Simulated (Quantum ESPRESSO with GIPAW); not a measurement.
## CH3Cl: relaxing the structure ahead of an NMR calculation

Shieldings are sensitive to bond lengths. How much do they change when the atoms of CH3Cl are relaxed?

Method: DFT, PBEsol, plane-wave PAW (pslibrary 1.0.0 recipes), relaxation, in Quantum ESPRESSO with GIPAW 8.0dev (patched build).

**1. Set-up**

The structure is orthorhombic, space group Cmc2_1 (No. 36). Conventional cell: a = 6.501 Å, b = 5.121 Å, c = 7.652 Å, α = 90.00°, β = 90.00°, γ = 90.00°. Cl has 1 C at 1.79 Å nearest. Nearest to C lie 3 H at 1.10 Å and 1 Cl at 1.79 Å. Nearest to H lie 1 C at 1.10 Å. Nearest to H lie 1 C at 1.10 Å. Farther neighbours and most contacts between anions are not listed.

**2. Relaxing the atoms**

The free atoms are relaxed at fixed cell.

File relax.in:

```
&control
  calculation = 'relax'
  prefix = 'x'
  outdir = './tmp/'
  pseudo_dir = './'
  nstep = 50
  forc_conv_thr = 6.0d-04
  etot_conv_thr = 1.0d-05
/
&system
  ibrav = 0
  nat = 10
  ntyp = 3
  ecutwfc = 50
  ecutrho = 330
  nbnd = 14
/
&electrons
  conv_thr = 1.0d-08
  mixing_beta = 0.7
  electron_maxstep = 100
/
&ions
/
ATOMIC_SPECIES
  Cl 35.450 Cl.pbesol-n-kjpaw_psl.1.0.0-gipaw.UPF
  C 12.011 C.pbesol-n-kjpaw_psl.1.0.0-gipaw.UPF
  H 1.008 H.pbesol-kjpaw_psl.1.0.0-gipaw.UPF
CELL_PARAMETERS angstrom
  3.25036900 -2.56050600 0.00000000
  3.25036900 2.56050600 0.00000000
  0.00000000 0.00000000 7.65165500
ATOMIC_POSITIONS crystal
  Cl 0.86426300 0.13573700 0.25313200
  Cl 0.13573700 0.86426300 0.75313200
  C 0.62514000 0.37486000 0.42415200
  C 0.37486000 0.62514000 0.92415200
  H 0.51583200 0.20738000 0.50343500
  H 0.79262000 0.48416800 0.50343500
  H 0.48416800 0.79262000 0.00343500
  H 0.20738000 0.51583200 0.00343500
  H 0.43020800 0.56979200 0.36354600
  H 0.56979200 0.43020800 0.86354600
K_POINTS automatic
  3 3 2 0 0 0
```

Command:

```bash
$ mpirun -np 4 pw.x -nk 4 -in relax.in > relax.out
```

Output:

```text
using ibrav=0 with symmetry is DISCOURAGED, use correct ibrav instead

     bravais-lattice index     =            0
     lattice parameter (alat)  =       7.8192  a.u.
     unit-cell volume          =     859.4892 (a.u.)^3
     number of atoms/cell      =           10
     number of atomic types    =            3
     number of electrons       =        28.00
     number of Kohn-Sham states=           14
     kinetic-energy cutoff     =      50.0000  Ry
     charge density cutoff     =     330.0000  Ry
     scf convergence threshold =      1.0E-08
     mixing beta               =       0.7000
     number of iterations used =            8  plain     mixing
     energy convergence thresh.=      1.0E-05
     force convergence thresh. =      6.0E-04
     Exchange-correlation= SLA-PW-PSX-PSC
                           (   1   4  10   8   0   0   0)
     nstep                     =           50

     celldm(1)=   7.819240  celldm(2)=   0.000000  celldm(3)=   0.000000
     celldm(4)=   0.000000  celldm(5)=   0.000000  celldm(6)=   0.000000

     crystal axes: (cart. coord. in units of alat)
               a(1) = (   0.785538  -0.618814   0.000000 )
               a(2) = (   0.785538   0.618814   0.000000 )
               a(3) = (   0.000000   0.000000   1.849225 )

     reciprocal axes: (cart. coord. in units 2 pi/alat)
               b(1) = (  0.636507 -0.807997  0.000000 )
               b(2) = (  0.636507  0.807997 -0.000000 )
               b(3) = ( -0.000000  0.000000  0.540767 )

     PseudoPot. # 1 for Cl read from file:
     ./Cl.pbesol-n-kjpaw_psl.1.0.0-gipaw.UPF

     PseudoPot. # 2 for C  read from file:
     ./C.pbesol-n-kjpaw_psl.1.0.0-gipaw.UPF

     PseudoPot. # 3 for H  read from file:
     ./H.pbesol-kjpaw_psl.1.0.0-gipaw.UPF

     atomic species   valence    mass     pseudopotential
     Cl                7.00    35.45000     Cl( 1.00)
     C                 4.00    12.01100     C ( 1.00)
     H                 1.00     1.00800     H ( 1.00)

      4 Sym. Ops. (no inversion) found ( 2 have fractional translation)

   Cartesian axes

     site n.     atom                  positions (alat units)
         1        Cl     tau(   1) = (   0.7855376  -0.4508221   0.4680979  )
         2        Cl     tau(   2) = (   0.7855376   0.4508221   1.3927103  )
         3        C      tau(   3) = (   0.7855376  -0.1548768   0.7843523  )
         4        C      tau(   4) = (   0.7855376   0.1548768   1.7089647  )
         5        H      tau(   5) = (   0.5681102  -0.1908744   0.9309644  )
         6        H      tau(   6) = (   1.0029650  -0.1908744   0.9309644  )
         7        H      tau(   7) = (   1.0029650   0.1908744   0.0063521  )
         8        H      tau(   8) = (   0.5681102   0.1908744   0.0063521  )
         9        H      tau(   9) = (   0.7855376   0.0863765   0.6722782  )
        10        H      tau(  10) = (   0.7855376  -0.0863765   1.5968906  )

     number of k points=     8
                       cart. coord. in units 2pi/alat
        k(    1) = (   0.0000000   0.0000000   0.0000000), wk =   0.1111111
        k(    2) = (   0.0000000   0.0000000  -0.2703836), wk =   0.1111111
        k(    3) = (   0.2121689   0.2693324   0.0000000), wk =   0.4444444
        k(    4) = (   0.2121689   0.2693324  -0.2703836), wk =   0.4444444
        k(    5) = (   0.4243379   0.0000000   0.0000000), wk =   0.2222222
        k(    6) = (   0.4243379   0.0000000  -0.2703836), wk =   0.2222222
        k(    7) = (  -0.0000000  -0.5386649   0.0000000), wk =   0.2222222
        k(    8) = (  -0.0000000  -0.5386649  -0.2703836), wk =   0.2222222

     Dense  grid:    87011 G-vectors     FFT dimensions: (  45,  45,  90)

     Smooth grid:    41035 G-vectors     FFT dimensions: (  36,  36,  72)

     Check: negative core charge=   -0.000005

     Initial potential from superposition of free atoms

     starting charge      27.9998, renormalised to      28.0000
     Starting wfcs are   22 randomized atomic wfcs

     Self-consistent Calculation

     iteration #  1     ecut=    50.00 Ry     beta= 0.70
     Davidson diagonalization with overlap
     ethr =  1.00E-02,  avg # of iterations =  2.0

     total energy              =    -198.92827671 Ry
     estimated scf accuracy    <       0.80149168 Ry

     iteration #  2     ecut=    50.00 Ry     beta= 0.70
     Davidson diagonalization with overlap
     ethr =  2.86E-03,  avg # of iterations =  2.9

     total energy              =    -199.10884088 Ry
     estimated scf accuracy    <       0.21695367 Ry

     iteration #  3     ecut=    50.00 Ry     beta= 0.70
     Davidson diagonalization with overlap
     ethr =  7.75E-04,  avg # of iterations =  2.1

     total energy              =    -199.14528185 Ry
     estimated scf accuracy    <       0.00565038 Ry

     iteration #  4     ecut=    50.00 Ry     beta= 0.70
     Davidson diagonalization with overlap
     ethr =  2.02E-05,  avg # of iterations =  4.8

     total energy              =    -199.14726905 Ry
     estimated scf accuracy    <       0.00564082 Ry

     iteration #  5     ecut=    50.00 Ry     beta= 0.70
     Davidson diagonalization with overlap
     ethr =  2.01E-05,  avg # of iterations =  3.0

     total energy              =    -199.14861394 Ry
     estimated scf accuracy    <       0.00005382 Ry

[...]
Diagonalizing with lowered threshold

[...]
End of self-consistent calculation
     [one-electron energies left out]

!    total energy              =    -199.14877151 Ry
     total all-electron energy =     -2002.120053 Ry
[...]
The total energy is the sum of the following terms:
     one-electron contribution =     -33.40824094 Ry
     hartree contribution      =      26.15145335 Ry
     xc contribution           =     -34.60180294 Ry
     ewald contribution        =     -57.23233060 Ry
     one-center paw contrib.   =    -100.05785038 Ry

     convergence has been achieved in   5 iterations

     Forces acting on atoms (cartesian axes, Ry/au):

[...]
Total force =     0.002482     Total SCF correction =     0.000021
     Energy error            =      1.6E-05 Ry
     Gradient error          =      7.8E-04 Ry/Bohr

     number of scf cycles    =   4
     number of bfgs steps    =   3

     energy             old  =    -199.1487558559 Ry
     energy             new  =    -199.1487715076 Ry

     CASE: energy            _new < energy            _old

     new trust radius        =       0.0032590703 bohr
     new conv_thr            =       0.0000000001 Ry

ATOMIC_POSITIONS (crystal)
[...]
XML data file
     NEW-OLD atomic charge density approx. for the potential

     Check: negative core charge=   -0.000005

     Self-consistent Calculation

[...]
Threshold (ethr) on eigenvalues was too large:
     Diagonalizing with lowered threshold

[...]
total energy              =    -199.14878052 Ry
[...]
End of self-consistent calculation
     [one-electron energies left out]

!    total energy              =    -199.14878052 Ry
     total all-electron energy =     -2002.120062 Ry
[...]
The total energy is the sum of the following terms:
     one-electron contribution =     -33.41825276 Ry
     hartree contribution      =      26.15645319 Ry
     xc contribution           =     -34.60263828 Ry
     ewald contribution        =     -57.22646585 Ry
     one-center paw contrib.   =    -100.05787682 Ry

     convergence has been achieved in   5 iterations

     Forces acting on atoms (cartesian axes, Ry/au):

[...]
Total force =     0.001534     Total SCF correction =     0.000008
     Energy error            =      9.0E-06 Ry
     Gradient error          =      7.0E-04 Ry/Bohr

     number of scf cycles    =   5
     number of bfgs steps    =   4

     energy             old  =    -199.1487715076 Ry
     energy             new  =    -199.1487805212 Ry

     CASE: energy            _new < energy            _old

     new trust radius        =       0.0010181814 bohr
     new conv_thr            =            1.0E-10 Ry

ATOMIC_POSITIONS (crystal)
[...]
XML data file
     NEW-OLD atomic charge density approx. for the potential

     Check: negative core charge=   -0.000005

     Self-consistent Calculation

     iteration #  1     ecut=    50.00 Ry     beta= 0.70
[...]
Threshold (ethr) on eigenvalues was too large:
     Diagonalizing with lowered threshold

     Davidson diagonalization with overlap
     ethr =  6.70E-10,  avg # of iterations =  3.5

     total energy              =    -199.14878181 Ry
     estimated scf accuracy    <       0.00000028 Ry

     iteration #  2     ecut=    50.00 Ry     beta= 0.70
     Davidson diagonalization with overlap
     ethr =  9.95E-10,  avg # of iterations =  2.0

     total energy              =    -199.14878186 Ry
     estimated scf accuracy    <       0.00000003 Ry

     iteration #  3     ecut=    50.00 Ry     beta= 0.70
     Davidson diagonalization with overlap
     ethr =  9.84E-11,  avg # of iterations =  2.0

     total energy              =    -199.14878187 Ry
     estimated scf accuracy    <          1.7E-09 Ry

     iteration #  4     ecut=    50.00 Ry     beta= 0.70
     Davidson diagonalization with overlap
     ethr =  6.08E-12,  avg # of iterations =  2.0

     total energy              =    -199.14878187 Ry
     estimated scf accuracy    <          1.0E-10 Ry

     iteration #  5     ecut=    50.00 Ry     beta= 0.70
     Davidson diagonalization with overlap
     ethr =  3.63E-13,  avg # of iterations =  3.4

     End of self-consistent calculation
     [one-electron energies left out]

!    total energy              =    -199.14878187 Ry
     total all-electron energy =     -2002.120063 Ry
     estimated scf accuracy    <          1.1E-11 Ry

     The total energy is the sum of the following terms:
     one-electron contribution =     -33.41152351 Ry
     hartree contribution      =      26.15316564 Ry
     xc contribution           =     -34.60223098 Ry
     ewald contribution        =     -57.23032270 Ry
     one-center paw contrib.   =    -100.05787031 Ry

     convergence has been achieved in   5 iterations

     Forces acting on atoms (cartesian axes, Ry/au):

[...]
atom    6 type  3   force =     0.00011783    0.00006614    0.00006623
     atom    7 type  3   force =     0.00011783   -0.00006614    0.00006623
     atom    8 type  3   force =    -0.00011783   -0.00006614    0.00006623
     atom    9 type  3   force =     0.00000000    0.00017138    0.00010000
     atom   10 type  3   force =     0.00000000   -0.00017138    0.00010000

     Total force =     0.000633     Total SCF correction =     0.000005
     Energy error            =      1.3E-06 Ry
     Gradient error          =      2.9E-04 Ry/Bohr

     bfgs converged in   6 scf cycles and   5 bfgs steps
     (criteria: energy <  1.0E-05 Ry, force <  6.0E-04 Ry/Bohr)

     End of BFGS Geometry Optimization

     Final energy             =    -199.1487818654 Ry

     File ./tmp/x.bfgs deleted, as requested
Begin final coordinates

ATOMIC_POSITIONS (crystal)
[...]
H                0.7929527853        0.4853819271        0.5031790774
H                0.4853819271        0.7929527853        0.0031790774
H                0.2070472147        0.5146180729        0.0031790774
H                0.4308078476        0.5691921524        0.3639680472
H                0.5691921524        0.4308078476        0.8639680472
End final coordinates

     XML data file, charge density, pseudopotentials, collected wavefunctions

   JOB DONE.
```

Elapsed: 89 s, on 4 MPI ranks of Arm Neoverse N1, shared host; peak memory 0.68 GiB; 5.9 min of CPU time.

Step by step:

```
step  energy less that of the first step (eV)  largest force (eV/Å)
   1                                   0.0000                0.1735
   2                                  -0.0010                0.1305
   3                                  -0.0014                0.0334
   4                                  -0.0016                0.0265
   5                                  -0.0017                0.0199
   6                                  -0.0018                0.0082
```

Final coordinates:

```cif
data_structure
_symmetry_space_group_name_H-M 'P 1'
_symmetry_Int_Tables_number 1
_cell_length_a 4.1378
_cell_length_b 4.1378
_cell_length_c 7.6517
_cell_angle_alpha 90.000
_cell_angle_beta 90.000
_cell_angle_gamma 76.459
_cell_volume 127.36
loop_
_atom_site_label
_atom_site_type_symbol
_atom_site_fract_x
_atom_site_fract_y
_atom_site_fract_z
_atom_site_occupancy
Cl1 Cl 0.86379 0.13621 0.25333 1
Cl2 Cl 0.13621 0.86379 0.75333 1
C3 C 0.62542 0.37458 0.42404 1
C4 C 0.37458 0.62542 0.92404 1
H5 H 0.51462 0.20705 0.50318 1
H6 H 0.79295 0.48538 0.50318 1
H7 H 0.48538 0.79295 0.00318 1
H8 H 0.20705 0.51462 0.00318 1
H9 H 0.43081 0.56919 0.36397 1
H10 H 0.56919 0.43081 0.86397 1
```

First to last step the energy falls by 0.002 eV; the largest move, 0.006 Å, is that of H8 and 3 other atoms alike.

**3. Shieldings on the relaxed structure**

The current that a uniform magnetic field induces gives the shielding at each nucleus.

pw.x and gipaw.x (a patched development version of Quantum ESPRESSO), PBEsol, 55 Ry, mesh 4×4×2.

File nmr.in:

```
&inputgipaw
  job = 'nmr'
  prefix = 'x'
  tmp_dir = './tmp/'
  restart_mode = 'from_scratch'
  verbosity = 'low'
  q_gipaw = 0.01
  spline_ps = .true.
  conv_threshold = 1.0d-11
  use_nmr_macroscopic_shape = .false.
  pawproj(1) = .true.
  pawproj(2) = .true.
  pawproj(3) = .true.
/
```

Command:

```bash
$ mpirun -np 4 gipaw.x -in nmr.in > nmr.out
```

Output:

```text
[banner, memory and clock lines left out]
[a note of our patched build left out]

     Parallelizing q-star over 1 images

     IMPORTANT: XC functional enforced from input :
     Exchange-correlation= PBESOL
                           (   1   4  10   8   0   0   0)
     Any further DFT definition will be discarded
     Please, verify this is what you really want

     Check: negative core charge=   -0.000005
[...]
projs nearly linearly dependent: l=0  n1,n2= 1, 2  s=  0.99970544
[...]
alpha_pv=     29.3949 eV

     spline_ps is .false., expect some extrapolation errors

     q-space interpolation up to    66.00 Rydberg

     GIPAW job: nmr
     NMR macroscopic correction: no
[...]
Computing the magnetic susceptibility     isolve=0    ethr=  0.1000E-10
     Starting from scratch
     k-point #    1 of    14      pool #  1    cpu time:       2.1
[...]
End of magnetic susceptibility calculation

     f-sum rule (1st term):
           -29.0161         -0.0000          0.0000
[...]
Cl      1    anisotropy:    204.79    eta:    0.0686
[...]
Atom  2  Cl  pos: (  0.785538  0.450231  1.393074)  Total sigma:         872.55
[...]
Atom  3  C   pos: (  0.785538 -0.155221  0.784154)  Total sigma:         134.90
[...]
C       3    anisotropy:     50.23    eta:    0.0683
[...]
Atom  4  C   pos: (  0.785538  0.155221  1.708767)  Total sigma:         134.90
[...]
Atom  5  H   pos: (  0.566895 -0.190329  0.930491)  Total sigma:          20.29
[...]
H       5    anisotropy:      9.25    eta:    0.3353
[...]
Atom  6  H   pos: (  1.004180 -0.190329  0.930491)  Total sigma:          20.29
[...]
Atom  7  H   pos: (  1.004180  0.190329  0.005879)  Total sigma:          20.29
[...]
Atom  8  H   pos: (  0.566895  0.190329  0.005879)  Total sigma:          20.29
[...]
Atom  9  H   pos: (  0.785538  0.085634  0.673059)  Total sigma:          20.25
[...]
H       9    anisotropy:      9.02    eta:    0.1913
[...]
Atom 10  H   pos: (  0.785538 -0.085634  1.597671)  Total sigma:          20.25
[...]
```

It took 3.3 min on 4 MPI ranks; peak memory 0.46 GiB; 13 min of CPU time.

Before and after:

```
site  atom no.  mean bond before (Å)  after (Å)  σ_iso before (ppm)  after (ppm)
  Cl         1                 1.792      1.788               870.8        872.6
   C         3                 1.271      1.270               134.4        134.9
H(1)         5                 1.095      1.098               20.34        20.29
H(2)         9                 1.101      1.098               20.16        20.25
```

**4. Results**

```
σ_iso of Cl   : 872.6 ppm
σ_iso of C    : 134.9 ppm
σ_iso of H(1) : 20.29 ppm
σ_iso of H(2) : 20.25 ppm
```

In words: The largest change of shielding is +1.8 ppm, on Cl. The largest move of an atom is 0.006 Å in the cell's frame. Hydrogen's values are less sure: spans of ¹H carry errors of some ppm on PAW files, the bulk susceptibility matters on its narrow scale, and it is treated as a fixed classical nucleus at 0 K. This build of gipaw.x prints that it is not audited and that its numbers are no references by themselves. The session's other runs are not shown; 1 of its 15 runs failed.

[Banner, clock, file and message-heading lines were taken out of the pw.x and gipaw.x logs.]

[Logs are printed without paths, hosts, clocks, repeated set-up lines and the standing remarks that a program may print on its own settings, such as how far it seeks lower states.]

[Hosts, paths, dates, database ids (printed as entryN), source tags and the programs' standing remarks are cut or masked in the printed files.]
